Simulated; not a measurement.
## Collinear magnetic orders of TiSe2: cost of one run

PBEsol with U = 3 eV on Ti d; plane-wave spin-polarised DFT, collinear, default PAW files, self-consistent single point. The cell holds 6 atoms.

The cell is doubled to 6 atoms to hold this order.

The input, input.yaml:

```yaml
crystal:
  lattice:
    - [3.536, 0.0, 0.0]
    - [-3.536, 6.1245316556, 0.0]
    - [-1.768, 3.0622658278, 6.004]
  atoms:
    - { symbol: Ti, position: [0.0, 0.0, 0.0], spin: 1.0 }
    - { symbol: Ti, position: [0.0, 0.5, 0.0], spin: -1.0 }
    - { symbol: Se, position: [0.3333333333, 0.2057333334, 0.2552] }
    - { symbol: Se, position: [0.3333333333, 0.7057333334, 0.2552] }
    - { symbol: Se, position: [0.6666666667, 0.7942666666, 0.7448] }
    - { symbol: Se, position: [0.6666666667, 0.2942666666, 0.7448] }
magnetization:
  spin_polarized: true
kpoints:
  mp_grid: { grid: [10, 5, 10] }
hamiltonian:
  xc: pbesol
  hubbard: { sites: [{ species: Ti, l: d, u_eff: 3.0 }] }
scf:
  occupations: { method: fermi_dirac, width: 0.1 }
checkpoint:
  write: ground.run
  compress: false
  write_wavefunctions: false
  write_every: 100000
```

Command:

```bash
dft run input.yaml --threads 4 --pin off --max-ram 8192MiB --backend cpu --events-out ev --progress --plain --runs-dir out
```

The cutoff in use is 420 eV. For reference, a run of the same kind (3 atoms, 72 k-points, 27 bands, 1,287 plane waves and two spins; 20 SCF cycles) took 8.3 s and 0.54 GiB on the same hardware.

**Question.** How long does this run take on 4 threads of Arm Neoverse V1, shared host, and how much memory does it need?

A cutoff of 420 eV is a sphere of radius 10.5 Å⁻¹, so a cell of 130 Å³ holds about V·G³/6π² = 2,541 plane waves. Symmetry cuts the 10×5×10 mesh from 500 to 141 points. The run has 141 k-points, 54 bands, 2,563 plane waves and two spins. Taking the work of a cycle as k-points × spins × bands × plane waves, that is 7.8 times the reference, or 65 s at the reference's 20 cycles. The run needed as many. One copy of the wavefunctions takes 0.58 GiB at 16 bytes a coefficient, against 0.075 GiB in the reference; grids, projectors and work arrays come on top. Measured: about 89 s, with a peak of 2.3 GiB. The run took longer than the estimate, which leaves out the steps that grow as the square of the band count.

[Logs and program files are shortened in this print: banners, set-up blocks, solver, clock and traceback lines can be left out without a mark of their own.]

[Logs are printed without paths, hosts, clocks, repeated set-up lines and the standing remarks that a program may print on its own settings, such as how far it seeks lower states.]

[Hosts, paths, dates, database ids (printed as entryN), source tags and the programs' standing remarks are cut or masked in the printed files.]

[Where a cell is said to come from a database of computed structures, the database is the Materials Project.]
